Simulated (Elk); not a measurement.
## EuZnGe: which magnetic order is lowest

Does EuZnGe prefer parallel or opposed moments, or none?

Program: Elk 11.2.3 (patched build). Level of theory: PBE with U = 6.00 eV on Eu f; all-electron APW+lo, Dirac cores, scalar-relativistic bands. Results are calculated unless marked as measured.

## 1. Set-up

Symmetry: P6_3/mmc, No. 194, hexagonal system. Conventional cell: a = 4.280 Å, b = 4.280 Å, c = 8.662 Å, α = 90.00°, β = 90.00°, γ = 120.00°. Nearest to Eu lie 6 Zn at 3.29 Å and 6 Ge at 3.29 Å. Zn has 3 Ge at 2.47 Å and 6 Eu at 3.29 Å nearest. Nearest to Ge lie 3 Zn at 2.47 Å and 6 Eu at 3.29 Å. Farther neighbours are not listed.

The cell comes from a database of computed structures and need not be the stable phase.

## 2. Order 1, typed as ferro ++

Parallel moments need no larger cell; this start tests for a ferromagnetic state only. A Hubbard U of customary size acts on the open shell; it was not fitted to this crystal.

Moments are seeded by fields in the spheres (the last three columns under atoms), set against the wanted direction and reduced each loop.

File elk.in:

```
tasks
  0
  33
  73

xctype
  20

rgkmax
  7.0

nempty
  8

swidth
  0.003675

reducebf
  0.6

epsengy
  1e-05

maxscl
  100

lmaxi
  3

spinpol
  .true.

sppath
  './'

avec
  8.08823237606 0.00000000000 0.00000000000
  -4.04411618813 7.00461470946 0.00000000000
  0.00000000000 0.00000000000 16.36941387785

atoms
  3
  'Eu.in'
  2
  0.0000000000 0.0000000000 0.5000000000   0.000000 0.000000 -0.500000
  0.0000000000 0.0000000000 0.0000000000   0.000000 0.000000 -0.500000
  'Zn.in'
  2
  0.6666666700 0.3333333300 0.7500000000   0.000000 0.000000 0.000000
  0.3333333300 0.6666666700 0.2500000000   0.000000 0.000000 0.000000
  'Ge.in'
  2
  0.6666666700 0.3333333300 0.2500000000   0.000000 0.000000 0.000000
  0.3333333300 0.6666666700 0.7500000000   0.000000 0.000000 0.000000

ngridk
  10 10 6

dft+u
  1 1
  1 3 0.220496 0.000000

plot3d
  0 0 0
  1 0 0
  0 1 0
  0 0 1
  22 22 44
```

Started as:

```
$ OMP_NUM_THREADS=4 elk
```

Numbers of over 12 decimals in the logs are rounded to 6 here.

Output:

```text
Warning(init1): few empty states an atom for a second variation :    8.000000000
 they are its basis, with spin, DFT+U, afieldc (12 by default), in Hartree-Fock and RDMFT; 30 and more for pressures
Warning(gndstate): core states of species 2 leak from the muffin-tin :   0.1377121123E-03
Warning(gndstate): core states of species 3 leak from the muffin-tin :   0.5607234650E-03
Warning(gndstate): forces or DFT+U at lmaxo under 8 : 6
  [figures from our tests cut]: type lmaxo 8 and lmaxapw 10

--- INFO.OUT ---
┌─────────────────────────┐
│ Elk code version 11.2.3 │
└─────────────────────────┘

All units are atomic (Hartree, Bohr, etc.)

┌─────────────────────────────────────────────────┐
│ Ground-state run starting from atomic densities │
└─────────────────────────────────────────────────┘

Lattice vectors :
   8.088232376       0.000000000       0.000000000
  -4.044116188       7.004614709       0.000000000
   0.000000000       0.000000000       16.36941388

Reciprocal lattice vectors :
  0.7768304637      0.4485032773      -0.000000000
   0.000000000      0.8970065546       0.000000000
   0.000000000      -0.000000000      0.3838369140

Unit cell volume      :    927.4083489
Brillouin zone volume :   0.2674660129

Muffin-tin inner radius fraction :   0.1000000000E-01

Nuclei treated as point charges

Species : 1 (Eu)
 parameters loaded from : Eu.in
 name : europium
 nuclear charge    :   -63.00000000
 electronic charge :    63.00000000
 atomic mass :    277013.4259
 muffin-tin radius :    2.800000000
 number of radial points in muffin-tin :   1393
 inner part over the whole radius :   0.9899008687E-02
 number on inner part of muffin-tin    :    997
 approximate nuclear radius :   0.9548609764E-04
 number of mesh points to nuclear radius :    510
 atomic positions (lattice), magnetic fields (Cartesian) :
  1 :   0.00000000  0.00000000  0.00000000    0.00000000  0.00000000 -0.50000000
  2 :   0.00000000  0.00000000  0.50000000    0.00000000  0.00000000 -0.50000000

Species : 2 (Zn)
 parameters loaded from : Zn.in
 name : zinc
 nuclear charge    :   -30.00000000
 electronic charge :    30.00000000
 atomic mass :    119233.3130
 muffin-tin radius :    2.309871546
 number of radial points in muffin-tin :    993
 inner part over the whole radius :   0.9955377718E-02
 number on inner part of muffin-tin    :    701
 approximate nuclear radius :   0.7484757725E-04
 number of mesh points to nuclear radius :    338
 atomic positions (lattice), magnetic fields (Cartesian) :
  1 :  -0.33333333  0.33333333  0.25000000    0.00000000  0.00000000  0.00000000
  2 :   0.33333333 -0.33333333 -0.25000000    0.00000000  0.00000000  0.00000000

Species : 3 (Ge)
 parameters loaded from : Ge.in
 name : germanium
 nuclear charge    :   -32.00000000
 electronic charge :    32.00000000
 atomic mass :    132414.6196
 muffin-tin radius :    2.309871546
 number of radial points in muffin-tin :    993
 inner part over the whole radius :   0.9861262872E-02
 number on inner part of muffin-tin    :    701
 approximate nuclear radius :   0.7637961215E-04
 number of mesh points to nuclear radius :    341
 atomic positions (lattice), magnetic fields (Cartesian) :
  1 :  -0.33333333  0.33333333 -0.25000000    0.00000000  0.00000000  0.00000000
  2 :   0.33333333 -0.33333333  0.25000000    0.00000000  0.00000000  0.00000000

Total number of atoms per unit cell :    6
Total muffin-tin volume :    390.4008566
 ratio of muffin-tin to unit cell volume :   0.4209589627

Spin treatment :
 spin-polarised
 global magnetic field (Cartesian) :    0.000000000       0.000000000       0.000000000
 collinear magnetisation in z-direction

Number of Bravais lattice symmetries :   24
Number of crystal symmetries         :   24
Crystal has inversion symmetry
Real symmetric eigensolver will be used

k-point grid :     10    10     6
k-point offset :    0.000000000       0.000000000       0.000000000
k-point set is reduced with full crystal symmetry group
Total number of k-points :       56

Muffin-tin radius times maximum |G+k| :    7.000000000
 using average radius
Maximum |G+k| for APW functions       :    2.830286674
Maximum (1/2)|G+k|²                   :    4.005261328
Maximum |G| for potential and density :    12.00000000
Constant for pseudocharge density :    8
 order of it for each species :   15  15  15
 order of it for pair densities of each species (exact exchange by exxq0 0: 15) :   13   8   8
Radial integration step length :    1

G-vector grid sizes :     32    32    63
Number of G-vectors :    27087

Maximum angular momentum used for
 APW functions            :    8
 outer part of muffin-tin :    6
 inner part of muffin-tin :    3

Total nuclear charge    :   -250.0000000
Total core charge       :    152.0000000
Total valence charge    :    98.00000000
Total excess charge     :    0.000000000
Total electronic charge :    250.0000000

Effective Wigner radius, rₛ :   0.9603159182

Number of empty states         :     48
Total number of valence states :    196
Total number of core states    :    152

Third-order local-orbitals added for an l without core states : T
Total number of local-orbitals :    152

Exchange-correlation functional :     20     0     0
 Perdew-Burke-Ernzerhof, Phys. Rev. Lett. 77, 3865 (1996)
 gradient requirement :    1
 generalised gradient approximation (GGA)

DFT+U calculation
 fully localised limit (FLL)
 see Phys. Rev. B 52, R5467 (1995)
 species : 1 (Eu), l = 3, U =   0.22049600, J =   0.00000000

Smearing type :    3
 Fermi-Dirac
Smearing width :   0.3675000000E-02
Effective electronic temperature (K) :    1160.473216

Mixing type :    3
 Broyden mixing, J. Phys. A: Math. Gen. 17, L317 (1984)

Kohn-Sham potential initialised from atomic data

┌──────────────────────────────┐
│ Self-consistent loop started │
└──────────────────────────────┘

┌─────────────────┐
│ Loop number : 1 │
└─────────────────┘

Energies :
 Fermi                       :     0.190688
 sum of occupied eigenvalues :     -17845.896374255
 electron kinetic            :      31470.626691617
 core electron kinetic       :      30436.203640223
 Coulomb                     :     -60179.495666003
 Coulomb potential           :     -48470.316501512
 nuclear-nuclear             :     -2978.2083928005
 electron-nuclear            :     -65994.226756468
 Hartree                     :      8792.9394832654
 Madelung                    :     -35944.337415247
 xc potential                :     -845.47205167441
 xc effective B-field        :    -0.613132
 external B-field            :      0.000000
 exchange                    :     -771.01572330326
 correlation                 :     -13.143052617807
 DFT+U                       :     0.725987
[...]
electron-nuclear            :     -66154.011043235
 Hartree                     :      8910.5305159785
 Madelung                    :     -36024.136448302
 xc potential                :     -960.87833921839
 xc effective B-field        :    -0.984572
 external B-field            :      0.000000
 exchange                    :     -774.45494289951
 correlation                 :     -13.155839852836
 DFT+U                       :      1.229606
 electron entropic           :    -0.92887795834406E-02
 total energy                :     -29499.094641108
 (external B-field energy excluded from total)

Density of states at Fermi energy :    201.9704734
 (states/Hartree/unit cell)

Estimated indirect band gap :   0.5232190127E-03
 from k-point 7 to k-point 36
Estimated direct band gap   :   0.2753285953E-02
 at k-point 37

Charges :
 core                        :    152.0000000
 valence                     :    98.00000000
 interstitial                :    10.36942877
 muffin-tins (core leakage)
  species : 1 (Eu)
   atom 1                    :    60.51658340     (  0.1893235420E-04)
   atom 2                    :    60.51658340     (  0.1893235420E-04)
  species : 2 (Zn)
   atom 1                    :    28.71918840     (  0.1462689529E-03)
   atom 2                    :    28.71918840     (  0.1462689529E-03)
  species : 3 (Ge)
   atom 1                    :    30.57951381     (  0.5714343719E-03)
   atom 2                    :    30.57951381     (  0.5714343719E-03)
 total in muffin-tins        :    239.6305712
 total calculated charge     :    249.9984327
 total charge                :    250.0000000
 error                       :   0.1567302780E-02

Moments :
 interstitial                :   0.5772039176
 muffin-tins
  species : 1 (Eu)
   atom 1                    :    6.190713234
   atom 2                    :    6.190713234
  species : 2 (Zn)
   atom 1                    :   0.2001047122E-01
   atom 2                    :   0.2001047122E-01
  species : 3 (Ge)
   atom 1                    :  -0.1667205511E-01
   atom 2                    :  -0.1667205511E-01
 total in muffin-tins        :    12.38810330
 total moment                :    12.96530722

RMS change in Kohn-Sham potential (target) :    3.173614625     (  0.1000000000E-05)
Absolute change in total energy (target)   :    6.766069627     (  0.1000000000E-04)

[... loops 3 to 43 left out ...]

┌──────────────────┐
│ Loop number : 44 │
└──────────────────┘

Energies :
 Fermi                       :     0.219779
 sum of occupied eigenvalues :     -17827.954009026
 electron kinetic            :      31544.771453205
 core electron kinetic       :      30435.001867975
 Coulomb                     :     -60251.354969270
 Coulomb potential           :     -48341.759642868
 nuclear-nuclear             :     -2978.2083928005
 electron-nuclear            :     -66266.660129478
 Hartree                     :      8993.5135530081
 Madelung                    :     -36080.475147836
 xc potential                :     -1029.7426987519
 xc effective B-field        :     -1.223121
 external B-field            :      0.000000
 exchange                    :     -777.15247068172
 correlation                 :     -13.170772224611
 DFT+U                       :      1.483363
 electron entropic           :    -0.17679347635984E-02
 total energy                :     -29495.425164143
 (external B-field energy excluded from total)

Density of states at Fermi energy :    37.57595256
 (states/Hartree/unit cell)

Estimated indirect band gap :   0.9395022655E-03
 from k-point 10 to k-point 38
Estimated direct band gap   :   0.7198368044E-02
 at k-point 34

Charges :
 core                        :    152.0000000
 valence                     :    98.00000000
 interstitial                :    9.268937472
 muffin-tins (core leakage)
  species : 1 (Eu)
   atom 1                    :    61.15563439     (  0.1884651328E-04)
   atom 2                    :    61.15563439     (  0.1884651328E-04)
  species : 2 (Zn)
   atom 1                    :    28.82241696     (  0.1377121136E-03)
   atom 2                    :    28.82241696     (  0.1377121136E-03)
  species : 3 (Ge)
   atom 1                    :    30.38747991     (  0.5607234607E-03)
   atom 2                    :    30.38747991     (  0.5607234607E-03)
 total in muffin-tins        :    240.7310625
 total calculated charge     :    249.9985671
 total charge                :    250.0000000
 error                       :   0.1432920261E-02

Moments :
 interstitial                :   0.3593445606
 muffin-tins
  species : 1 (Eu)
   atom 1                    :    6.951745805
   atom 2                    :    6.951745805
  species : 2 (Zn)
   atom 1                    :  -0.3316976582E-02
   atom 2                    :  -0.3316976582E-02
  species : 3 (Ge)
   atom 1                    :  -0.5248855153E-01
   atom 2                    :  -0.5248855153E-01
 total in muffin-tins        :    13.79188055
 total moment                :    14.15122512

RMS change in Kohn-Sham potential (target) :   0.2106009198E-07 (  0.1000000000E-05)
Absolute change in total energy (target)   :   0.7613558410E-05 (  0.1000000000E-04)

Convergence targets achieved

┌──────────────────┐
│ Loop number : 45 │
└──────────────────┘

Energies :
 Fermi                       :     0.219779
 sum of occupied eigenvalues :     -17827.954010168
 electron kinetic            :      31544.771453907
 core electron kinetic       :      30435.001868426
 Coulomb                     :     -60251.354970657
 Coulomb potential           :     -48341.759644009
 nuclear-nuclear             :     -2978.2083928005
 electron-nuclear            :     -66266.660131069
 Hartree                     :      8993.5135532118
 Madelung                    :     -36080.475148653
 xc potential                :     -1029.7426993503
 xc effective B-field        :     -1.223121
 external B-field            :      0.000000
 exchange                    :     -777.15247074239
 correlation                 :     -13.170772222781
 DFT+U                       :      1.483363
 electron entropic           :    -0.17679357731515E-02
 total energy                :     -29495.425164894
 (external B-field energy excluded from total)

Density of states at Fermi energy :    37.57597873
 (states/Hartree/unit cell)

Estimated indirect band gap :   0.9394963060E-03
 from k-point 10 to k-point 38
Estimated direct band gap   :   0.7198396821E-02
 at k-point 34

Charges :
 core                        :    152.0000000
 valence                     :    98.00000000
 interstitial                :    9.268937503
 muffin-tins (core leakage)
  species : 1 (Eu)
   atom 1                    :    61.15563439     (  0.1884651404E-04)
   atom 2                    :    61.15563439     (  0.1884651404E-04)
  species : 2 (Zn)
   atom 1                    :    28.82241695     (  0.1377121123E-03)
   atom 2                    :    28.82241695     (  0.1377121123E-03)
  species : 3 (Ge)
   atom 1                    :    30.38747991     (  0.5607234650E-03)
   atom 2                    :    30.38747991     (  0.5607234650E-03)
 total in muffin-tins        :    240.7310625
 total calculated charge     :    249.9985671
 total charge                :    250.0000000
 error                       :   0.1432920287E-02

Moments :
 interstitial                :   0.3593450267
 muffin-tins
  species : 1 (Eu)
   atom 1                    :    6.951745868
   atom 2                    :    6.951745868
  species : 2 (Zn)
   atom 1                    :  -0.3316825513E-02
   atom 2                    :  -0.3316825513E-02
  species : 3 (Ge)
   atom 1                    :  -0.5248883574E-01
   atom 2                    :  -0.5248883574E-01
 total in muffin-tins        :    13.79188041
 total moment                :    14.15122544

┌──────────────────────────────┐
│ Self-consistent loop stopped │
└──────────────────────────────┘

Warning : core states of species 2 leak from the muffin-tin :   0.1377121123E-03

Warning : core states of species 3 leak from the muffin-tin :   0.5607234650E-03

Warning : forces or DFT+U at lmaxo under 8 : 6

Wrote STATE.OUT
```

It took 32 min on 4 threads of Arm Neoverse V1, shared host; peak memory 0.79 GiB; 2.1 h of CPU time.

Spin moment in the muffin-tin sphere by atom:

```tsv
atom	spin moment in the muffin-tin sphere (μB)
Eu1	6.95
Eu2	6.95
Zn3	0.00
Zn4	0.00
Ge5	-0.05
Ge6	-0.05
```

Numbers from this step:

```yaml
density_of_states_at_the_fermi_level: 1.381 states/eV/cell
moment_between_the_spheres: 0.3593 μB
magnetization: 14.15 μB
final_state: ferromagnetic
```

After 45 cycles the largest moment stands at 6.95 μB.

(Part 1 of 2 ends here.)

[Logs and program files are shortened in this print: banners, set-up blocks, solver, clock and traceback lines can be left out without a mark of their own.]

[Logs are printed without paths, hosts, clocks, repeated set-up lines and the standing remarks that a program may print on its own settings, such as how far it seeks lower states.]

[Hosts, paths, dates, database ids (printed as entryN), source tags and the programs' standing remarks are cut or masked in the printed files.]

[Where a cell is said to come from a database of computed structures, the database is the Materials Project.]
